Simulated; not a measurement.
# ZrB (Fm-3m): heat capacity C_V against temperature, fitted and tested on a withheld row

System: ZrB (Fm-3m), 1 Zr and 1 B in the cell. Cell as run: a = 3.438, b = 3.438, c = 3.438 Å, angles 60.0, 60.0, 60.0°, 2 atoms. From the study “ZrB (Fm-3m): from the cell to its phonons”.

Method: DFT PBEsol, scalar-relativistic, plane waves, PAW; PAW set soft_1. Settings shared by all rows: cutoff 420 eV, 16×16×16 k-mesh, 4×4×4 q-mesh, Methfessel-Paxton occupations, smearing width 0.2 eV, PAW set soft 1. The phonon runs are without spin polarisation, although the cell has an odd electron count. These are harmonic frequencies at zero temperature: anharmonic shifts, linewidths and thermal expansion are left out.

Harmonic thermodynamic functions per atom, from the density of states. Interpolated from a 4×4×4 q mesh.

Results; the value marked ? is withheld:

```csv
temperature (K),heat capacity C_V (J/mol-atom/K)
0,0.00
50,2.43
100,8.30
200,16.29
300,20.17
400,22.02
500,22.99
600,23.56
700,23.91
800,24.14
900,24.31
1000,?
```

Fit the rows given and predict the heat capacity C_V at temperature = 1000 K.

**Law.** At high temperature the harmonic heat capacity approaches 3R as C_V = 3R (1 − Θ²/20T² + b/T⁴), a parabola in 1/T², with Θ the second-moment Debye temperature. Only rows above 0.85 × 3R are used. In symbols, C_V = c0 + c1 w + c2 w², w = 10⁴/T², with heat capacity C_V in J/mol-atom/K.

**Fit.** Least squares on 6 rows gives c0 = 24.9378, c1 = -52.1434 and c2 = 87.2726.

```csv
temperature (K),w,computed,fit,computed − fit
400,0.0625,22.02,22.020,0.000
500,0.04,22.99,22.992,-0.002
600,0.027778,23.56,23.557,0.003
700,0.020408,23.91,23.910,0.000
800,0.015625,24.14,24.144,-0.004
900,0.012346,24.31,24.307,0.003
```

The intercept, 24.94, stands against 3R = 24.94 J/(mol K). From the linear term, Θ = √(−20 × 10⁴ c1 / c0) = 647 K.

**Prediction.** At temperature = 1000 K, w = 0.01, so the law predicts 24.425 J/mol-atom/K. The computed value is 24.43 J/mol-atom/K, within one unit of its last digit of the prediction. The row lies beyond the fitted rows, so this is an extrapolation. The miss is of the size of the rounding of the printed values.

The run (DFPT phonons, PBEsol, ZrB, 2 atoms, k-mesh 16×16×16, cutoff 420 eV, q-mesh 4×4×4) took 3.1 min on 4 threads of Arm Neoverse V2, shared host.

[Logs are printed without paths, hosts, clocks, repeated set-up lines and the standing remarks that a program may print on its own settings, such as how far it seeks lower states.]

[Hosts, paths, dates, database ids (printed as entryN), source tags and the programs' standing remarks are cut or masked in the printed files.]
